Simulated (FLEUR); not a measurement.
# PrCd: parallel and opposed starts, part 2 of 2

Aim: find out whether PrCd carries moments, and which collinear order costs least.

FLEUR MaX-R8.1; LDA (VWN) with U = 7.5 eV on Pr f; all-electron FLAPW, Dirac cores, scalar-relativistic bands.

So far, largest spin moment in the muffin-tin sphere (μB): step 2 (order 1, typed as ferro +) 2.13.

## 3. Run 2 (antiferro q=(0,0,1/2) +-)

An opposed order shows whether neighbours prefer unlike signs.

The cell is doubled to 4 atoms to hold this order. The mesh is halved along the doubled vector, so that both cells sample the same points. The k list default-1 (kpts.xml, not shown) is a Γ-centred 6×6×3 mesh.

inp.xml reads:

```
<?xml version="1.0" encoding="UTF-8" standalone="no"?>
<fleurInput fleurInputVersion="0.39">
   <comment>
      PrCd
   </comment>
   <calculationSetup>
      <cutoffs Kmax="3.6" Gmax="10.8" GmaxXC="10.8" numbands="0"/>
      <scfLoop itmax="130" minDistance="0.0001" maxIterBroyd="15" imix="Anderson" alpha="0.05" precondParam="0.0" spinf="2.0" sdNocoIR="T"/>
      <coreElectrons ctail="T" frcor="F" kcrel="0" coretail_lmax="0"/>
      <xcFunctional name="vwn" relativisticCorrections="F"/>
      <magnetism jspins="2"/>
      <soc l_soc="F" theta="0.0" phi="0.0" spav="F"/>
      <expertModes spex="0" secvar="F"/>
      <geometryOptimization l_f="F" forcealpha="1.0" forcemix="BFGS" epsdisp="0.00001" epsforce="0.00001"/>
      <ldaU l_linMix="F" mixParam="0.05" spinf="1.0"/>
   </calculationSetup>
   <cell>
      <bzIntegration valenceElectrons="62.0" mode="hist" fermiSmearingEnergy="0.00183747">
         <kPointListSelection listName="default-1"/>
         <xi:include xmlns:xi="http://www.w3.org/2001/XInclude" href="kpts.xml"> </xi:include>
      </bzIntegration>
      <xi:include xmlns:xi="http://www.w3.org/2001/XInclude" href="sym.xml"> </xi:include>
      <bulkLattice scale="1.0">
         <bravaisMatrix>
            <row-1>    7.2187537959719990     0.0000000000000000     0.0000000000000000</row-1>
            <row-2>    0.0000000000000000     7.2187537959719990     0.0000000000000000</row-2>
            <row-3>    0.0000000000000000     0.0000000000000000    14.4375075919439979</row-3>
         </bravaisMatrix>
      </bulkLattice>
   </cell>
   <atomSpecies>
      <species name="Praseodymi2.001" element="Pr" atomicNumber="59">
         <mtSphere radius="2.8" gridPoints="925" logIncrement="0.014"/>
         <atomicCutoffs lmax="10" lnonsphr="8"/>
         <electronConfig flipSpins="F">
            <coreConfig>(1s1/2) (2s1/2) (2p1/2) (2p3/2) (3s1/2) (3p1/2) (3p3/2) (4s1/2) (3d3/2) (3d5/2) (4p1/2) (4p3/2) (4d3/2) (4d5/2)</coreConfig>
            <valenceConfig>(5s1/2) (5p1/2) (5p3/2) (6s1/2) (4f5/2) (4f7/2)</valenceConfig>
            <stateOccupation state="(4f5/2)" spinUp="0.7862142857143" spinDown="0.4995"/>
            <stateOccupation state="(4f7/2)" spinUp="1.7142857142857" spinDown="0.0"/>
         </electronConfig>
         <energyParameters s="6" p="6" d="5" f="4"/>
         <ldaU l="3" U="7.5" J="0.0" l_amf="F"/>
         <lo type="SCLO" l="0" n="5" eDeriv="0"/>
         <lo type="SCLO" l="1" n="5" eDeriv="0"/>
      </species>
      <species name="Praseodymi-2.001" element="Pr" atomicNumber="59">
         <mtSphere radius="2.8" gridPoints="925" logIncrement="0.014"/>
         <atomicCutoffs lmax="10" lnonsphr="8"/>
         <electronConfig flipSpins="F">
            <coreConfig>(1s1/2) (2s1/2) (2p1/2) (2p3/2) (3s1/2) (3p1/2) (3p3/2) (4s1/2) (3d3/2) (3d5/2) (4p1/2) (4p3/2) (4d3/2) (4d5/2)</coreConfig>
            <valenceConfig>(5s1/2) (5p1/2) (5p3/2) (6s1/2) (4f5/2) (4f7/2)</valenceConfig>
            <stateOccupation state="(4f5/2)" spinUp="0.4995" spinDown="0.7862142857143"/>
            <stateOccupation state="(4f7/2)" spinUp="0.0" spinDown="1.7142857142857"/>
         </electronConfig>
         <energyParameters s="6" p="6" d="5" f="4"/>
         <ldaU l="3" U="7.5" J="0.0" l_amf="F"/>
         <lo type="SCLO" l="0" n="5" eDeriv="0"/>
         <lo type="SCLO" l="1" n="5" eDeriv="0"/>
      </species>
      <species name="Cadmium (Cd)" element="Cd" atomicNumber="48">
         <mtSphere radius="2.8" gridPoints="925" logIncrement="0.014"/>
         <atomicCutoffs lmax="10" lnonsphr="8"/>
         <electronConfig flipSpins="F">
            <coreConfig>(1s1/2) (2s1/2) (2p1/2) (2p3/2) (3s1/2) (3p1/2) (3p3/2) (4s1/2) (3d3/2) (3d5/2)</coreConfig>
            <valenceConfig>(4p1/2) (4p3/2) (5s1/2) (4d3/2) (4d5/2)</valenceConfig>
         </electronConfig>
         <energyParameters s="5" p="5" d="4" f="4"/>
         <lo type="SCLO" l="1" n="4" eDeriv="0"/>
      </species>
   </atomSpecies>
   <atomGroups>
      <atomGroup species="Praseodymi2.001">
         <relPos label="                   1">1.000/2.000 1.000/2.000 .0000000000</relPos>
         <force calculate="T" relaxXYZ="TTT"/>
      </atomGroup>
      <atomGroup species="Praseodymi-2.001">
         <relPos label="                   2">1.000/2.000 1.000/2.000 1.000/2.000</relPos>
         <force calculate="T" relaxXYZ="TTT"/>
      </atomGroup>
      <atomGroup species="Cadmium (Cd)">
         <relPos label="                   3">.0000000000 .0000000000 -1.000/4.000</relPos>
         <relPos label="                   4">.0000000000 .0000000000 1.000/4.000</relPos>
         <force calculate="T" relaxXYZ="TTT"/>
      </atomGroup>
   </atomGroups>
   <output dos="F" band="F" slice="F">
      <bandDOS minEnergy="-.5*Htr" maxEnergy="0.5*Htr" sigma="0.015" storeEVData="T"/>
      <plotting iplot="0" polar="F">
         <plot TwoD="T" vec1="  1.0  0.0  0.0" vec2="  0.0  1.0  0.0" vec3="  0.0  0.0  1.0" zero="  0.0  0.0  0.0" file="plot"/>
      </plotting>
      <moessbauerParams electricFieldGradient="F" isomerShift="F" coreHyperfine="F" valenceHyperfine="F"/>
   </output>
</fleurInput>
```

crystal.txt reads:

```
PrCd
&input film=F cartesian=F /
3.82000000000  0.00000000000  0.00000000000
0.00000000000  3.82000000000  0.00000000000
0.00000000000  0.00000000000  7.64000000000
1.8897261246
1.0 1.0 1.0

4
59 0.50000000000  0.50000000000  0.25000000000 : 2.001
59 0.50000000000  0.50000000000  0.75000000000 : -2.001
48 0.00000000000  0.00000000000  0.00000000000
48 0.00000000000  0.00000000000  0.50000000000

&kpt div1=6 div2=6 div3=3 gamma=T /
```

On the command line:

```console
$ OMP_NUM_THREADS=1 inpgen -f crystal.txt > inpgen.log  # inp.xml is then edited as shown
$ OMP_NUM_THREADS=1 mpirun -n 2 fleur_MPI > fleur.log
```

The log of the run:

```text
[banner, memory and clock lines left out]
Welcome to FLEUR        (www.flapw.de)
      MaX-Release 8.1          (www.max-centre.eu)

 ========== k-point set info ==========
 Selected k-point list: default-1
 k-point list type: mesh
 6 x 6 x 3
 Number of k points: 20

 ------------Calculation Setup---------------------------
 Number of PE/node        :            2
 Number of OMP-threads    :            1
 k-points in parallel     :            2
 pe's per k-point         :            1
 No of k-point loops      :           10
 Eigenvalue solver        :       lapack
 Number of basis functions:          628
 Approximate size of matrices (H+S) per k-point:         0.006 GB
 Iteration:     1   Distance:      25.78775148 me/bohr^3
 Iteration:     2   Distance:      24.07954037 me/bohr^3
 Iteration:     3   Distance:      19.16618992 me/bohr^3
 Iteration:     4   Distance:      13.67244109 me/bohr^3
 Iteration:     5   Distance:       7.03342830 me/bohr^3
 Iteration:     6   Distance:       1.84729824 me/bohr^3
 Iteration:     7   Distance:       1.56563430 me/bohr^3
 Iteration:     8   Distance:       0.75652470 me/bohr^3
 Iteration:     9   Distance:       0.13395796 me/bohr^3
 Iteration:    10   Distance:       0.06321392 me/bohr^3
 Iteration:    11   Distance:       0.02726770 me/bohr^3
 Iteration:    12   Distance:       0.02636839 me/bohr^3
 Iteration:    13   Distance:       0.00840819 me/bohr^3
 Iteration:    14   Distance:       0.00470323 me/bohr^3
 Iteration:    15   Distance:       0.00187429 me/bohr^3
 Iteration:    16   Distance:       0.00182169 me/bohr^3
 Iteration:    17   Distance:       0.00110986 me/bohr^3
 Iteration:    18   Distance:       0.00038603 me/bohr^3
 Iteration:    19   Distance:       0.00030232 me/bohr^3
 Iteration:    20   Distance:       0.00020994 me/bohr^3
 Iteration:    21   Distance:       0.00005071 me/bohr^3

 ********************************************************************
 Run finished successfully
 Stop message:
   all done
 ********************************************************************

--- out.xml (last complete iteration) ---
<iteration numberForCurrentRun="   21" overallNumber="   21">
         [... left out ...]
         <bandgap value="0.0000000474" units="eV"/>
         <sumValenceSingleParticleEnergies value="-30.5528150212" units="Htr"/>
         <FermiEnergy value="0.3014619923" units="Htr"/>
         <valenceDensity>
            <mtCharges spin="1">
               <mtCharge atomType="1" total="6.4272095" s="1.0570234" p="2.8822528" d="0.5045086" f="1.9823633"/>
               <mtCharge atomType="2" total="4.2962940" s="1.0516708" p="2.8671607" d="0.3609842" f="0.0154565"/>
               <mtCharge atomType="3" total="8.5913823" s="0.4413137" p="3.2834913" d="4.8607525" f="0.0043247"/>
            </mtCharges>
            <mtCharges spin="2">
               <mtCharge atomType="1" total="4.2962946" s="1.0516708" p="2.8671607" d="0.3609848" f="0.0154565"/>
               <mtCharge atomType="2" total="6.4272084" s="1.0570234" p="2.8822527" d="0.5045076" f="1.9823632"/>
               <mtCharge atomType="3" total="8.5913823" s="0.4413137" p="3.2834913" d="4.8607524" f="0.0043247"/>
            </mtCharges>
            <spinDependentCharge spin="1" total="31.0000004" interstitial="3.0937324" mtSpheres="27.9062680"/>
            <spinDependentCharge spin="2" total="30.9999996" interstitial="3.0937321" mtSpheres="27.9062676"/>
            <totalCharge value="62.0000000000"/>
         </valenceDensity>
         [... left out ...]
         <magneticMomentsInMTSpheres units="muBohr">
            <globalMagMoment atomType="1" vec="0.00000   0.00000   2.13092"/>
            <localMagMoment atomType="1" vec="0.00000   0.00000   2.13092"/>
            <globalMagMoment atomType="2" vec="0.00000   0.00000  -2.13092"/>
            <localMagMoment atomType="2" vec="0.00000   0.00000  -2.13092"/>
            <globalMagMoment atomType="3" vec="0.00000   0.00000   0.00000"/>
            <localMagMoment atomType="3" vec="0.00000   0.00000   0.00000"/>
         </magneticMomentsInMTSpheres>
         [... left out ...]
         <totalEnergy value="   -29654.1836510550" units="Htr">
            <sumOfEigenvalues value="   -18108.0358935693">
               <coreElectrons value="-18077.4830785481"/>
               <valenceElectrons value="-30.5528150212"/>
            </sumOfEigenvalues>
            <densityCoulombPotentialIntegral value="-48738.6638533093"/>
            <densityEffectivePotentialIntegral value="-49692.4665026805"/>
            <chargeDenXCDenIntegral value="-719.1073100697"/>
            <FockExchangeEnergyValence value="0.0000000000"/>
            <FockExchangeEnergyCore value="0.0000000000"/>
         [... left out ...]
            <dftUCorrection value="-0.5334883401"/>
            <tkbTimesEntropy value="0.0014412305"/>
            <freeEnergy value="-29654.1850922856"/>
            <extrapolationTo0K value="-29654.1843716703"/>
         </totalEnergy>
         [... left out ...]
         <ldaUDensityMatrixConvergence>
            <distance spin="1" distance="0.000002"/>
            <distance spin="2" distance="0.000002"/>
         </ldaUDensityMatrixConvergence>
         <densityConvergence units="me/bohr^3">
            <chargeDensity spin="1" distance="0.0000360798"/>
            <chargeDensity spin="2" distance="0.0000350351"/>
            <overallChargeDensity distance="0.0000507147"/>
            <spinDensity distance="0.0000498643"/>
         </densityConvergence>
      </iteration>
```

It took 73 s on 2 MPI ranks of Arm Neoverse V2, shared host; peak memory 0.2 GiB; 2.4 min of CPU time.

Spin moment in the muffin-tin sphere by atom:

```tsv
atom	spin moment in the muffin-tin sphere (μB)
Pr1	2.13
Pr2	-2.13
Cd3	0.00
Cd4	0.00
```

This step gave:

```yaml
free_energy: -806931.4844 eV
program_s_band_gap_on_this_mesh_in_a_metal_only_a_level_spacing: 4.74e-8 eV
magnetization: 0 μB
final_state: antiferromagnetic
```

It lies 2111 meV a seeded atom under the first start (under a U so large a difference can come mostly from another filling of the orbitals), and its largest moment is 2.13 μB against 2.13 μB.

## 4. Run 3 (antiferro q=(1/2,1/2,1/2) +-)

Another pattern of signs weighs the neighbour shells otherwise.

This order needs a doubled cell of 4 atoms. The mesh is halved along the doubled vector, so that both cells sample the same points. The k list default-1 (kpts.xml, not shown) is a Γ-centred 3×6×6 mesh.

inp.xml: that of step 3 with these lines changed.

```diff
@@ -24,5 +24,5 @@
          <bravaisMatrix>
-            <row-1>    7.2187537959719990     0.0000000000000000     0.0000000000000000</row-1>
-            <row-2>    0.0000000000000000     7.2187537959719990     0.0000000000000000</row-2>
-            <row-3>    0.0000000000000000     0.0000000000000000    14.4375075919439979</row-3>
+            <row-1>   14.4375075919439979     0.0000000000000000     0.0000000000000000</row-1>
+            <row-2>    7.2187537959719990     7.2187537959719990     0.0000000000000000</row-2>
+            <row-3>    7.2187537959719990     0.0000000000000000     7.2187537959719990</row-3>
          </bravaisMatrix>
@@ -72,3 +72,3 @@
       <atomGroup species="Praseodymi2.001">
-         <relPos label="                   1">1.000/2.000 1.000/2.000 .0000000000</relPos>
+         <relPos label="                   1">1.000/2.000 1.000/2.000 1.000/2.000</relPos>
          <force calculate="T" relaxXYZ="TTT"/>
@@ -76,3 +76,3 @@
       <atomGroup species="Praseodymi-2.001">
-         <relPos label="                   2">1.000/2.000 1.000/2.000 1.000/2.000</relPos>
+         <relPos label="                   2">.0000000000 1.000/2.000 1.000/2.000</relPos>
          <force calculate="T" relaxXYZ="TTT"/>
@@ -80,4 +80,4 @@
       <atomGroup species="Cadmium (Cd)">
-         <relPos label="                   3">.0000000000 .0000000000 -1.000/4.000</relPos>
-         <relPos label="                   4">.0000000000 .0000000000 1.000/4.000</relPos>
+         <relPos label="                   3">-1.000/4.000 .0000000000 .0000000000</relPos>
+         <relPos label="                   4">1.000/4.000 .0000000000 .0000000000</relPos>
          <force calculate="T" relaxXYZ="TTT"/>
```

crystal.txt reads:

```
PrCd
&input film=F cartesian=F /
7.64000000000  0.00000000000  0.00000000000
3.82000000000  3.82000000000  0.00000000000
3.82000000000  0.00000000000  3.82000000000
1.8897261246
1.0 1.0 1.0

4
59 0.75000000000  0.50000000000  0.50000000000 : 2.001
59 0.25000000000  0.50000000000  0.50000000000 : -2.001
48 0.00000000000  0.00000000000  0.00000000000
48 0.50000000000  0.00000000000  0.00000000000

&kpt div1=3 div2=6 div3=6 gamma=T /
```

The log of the run:

```text
[banner, memory and clock lines left out]
Welcome to FLEUR        (www.flapw.de)
      MaX-Release 8.1          (www.max-centre.eu)

 ========== k-point set info ==========
 Selected k-point list: default-1
 k-point list type: mesh
 3 x 6 x 6
 Number of k points: 20

 [... set-up left out ...]
 Iteration:     1   Distance:      23.05545691 me/bohr^3
 Iteration:     2   Distance:      21.04421488 me/bohr^3
 Iteration:     3   Distance:      13.36877276 me/bohr^3
 Iteration:     4   Distance:      50.65572898 me/bohr^3
 Iteration:     5   Distance:      51.45673905 me/bohr^3
[...]
[... left out ...]
            <freeEnergy value="-29654.0965520460"/>
            <extrapolationTo0K value="-29654.0959389934"/>
         </totalEnergy>
         [... left out ...]
         <ldaUDensityMatrixConvergence>
            <distance spin="1" distance="0.000012"/>
            <distance spin="2" distance="0.000012"/>
         </ldaUDensityMatrixConvergence>
         <densityConvergence units="me/bohr^3">
            <chargeDensity spin="1" distance="0.0000546130"/>
            <chargeDensity spin="2" distance="0.0000544790"/>
            <overallChargeDensity distance="0.0000850277"/>
            <spinDensity distance="0.0000683474"/>
         </densityConvergence>
      </iteration>
```

Run time: 2.5 min. Hardware: 2 MPI ranks; peak memory 0.2 GiB; 5 min of CPU time.

Spin moment in the muffin-tin sphere by atom:

```tsv
atom	spin moment in the muffin-tin sphere (μB)
Pr1	2.67
Pr2	-2.67
Cd3	0.00
Cd4	0.00
```

This step gave:

| Item | Value |
| --- | --- |
| free energy | -806929.0751 eV |
| program's band gap on this mesh (in a metal only a level spacing) | 0.1071 eV |
| magnetization | 0 μB |
| final state | antiferromagnetic |

It lies 906 meV a seeded atom under the first start (under a U so large a difference can come mostly from another filling of the orbitals), and its largest moment is 2.67 μB against 2.13 μB.

## 5. Energies of the orders

Free energies are divided by the number of seeded atoms, so that cells of unlike size compare. Wavevectors q in the names are fractions of the primitive cell's reciprocal vectors.

Orders:

```tsv
start	final state	typed order kept	energy over the lowest (meV a seeded atom)	largest sphere moment (μB)	net moment (μB a primitive cell)	mesh matched	CPU time (s)
ferro +	ferromagnetic	yes	2111	2.128	2.305	yes	50.7
antiferro q=(0,0,1/2) +-	antiferromagnetic	yes	0	2.131	0	yes	146.7
antiferro q=(1/2,1/2,1/2) +-	antiferromagnetic	yes	1205	2.671	0	yes	301.6
```

Eigenvalues of the occupation matrices of the first corrected atom:

```tsv
start	majority spin	minority spin
ferro +	0.98 0.34 0.34 0.34 0.00 0.00 0.00	0.00 0.00 0.00 0.00 0.00 0.00 0.00
antiferro q=(0,0,1/2) +-	0.99 0.98 0.00 0.00 0.00 0.00 0.00	0.00 0.00 0.00 0.00 0.00 0.00 0.00
antiferro q=(1/2,1/2,1/2) +-	0.94 0.84 0.84 0.00 0.00 0.00 0.00	0.00 0.00 0.00 0.00 0.00 0.00 0.00
```

## 6. Summary of results

```json
{"moments, largest by run": "2.13, 2.13, 2.67 μB", "spread of the energies": "2111 meV a seeded atom"}
```

What this shows: No order can be named lowest. Under a U these runs seem to end in unlike orbital states: the occupations of the corrected shell differ between them, or their energies lie too far apart for exchange. The differences are then no exchange energies. Open f shells have many stationary orbital fillings, so the state need not be the lowest, and spin-only moments miss the orbital part.

[Logs and program files are shortened in this print: banners, set-up blocks, solver, clock and traceback lines can be left out without a mark of their own.]

[Logs are printed without paths, hosts, clocks, repeated set-up lines and the standing remarks that a program may print on its own settings, such as how far it seeks lower states.]

[Hosts, paths, dates, database ids (printed as entryN), source tags and the programs' standing remarks are cut or masked in the printed files.]

[Where a cell is said to come from a database of computed structures, the database is the Materials Project.]
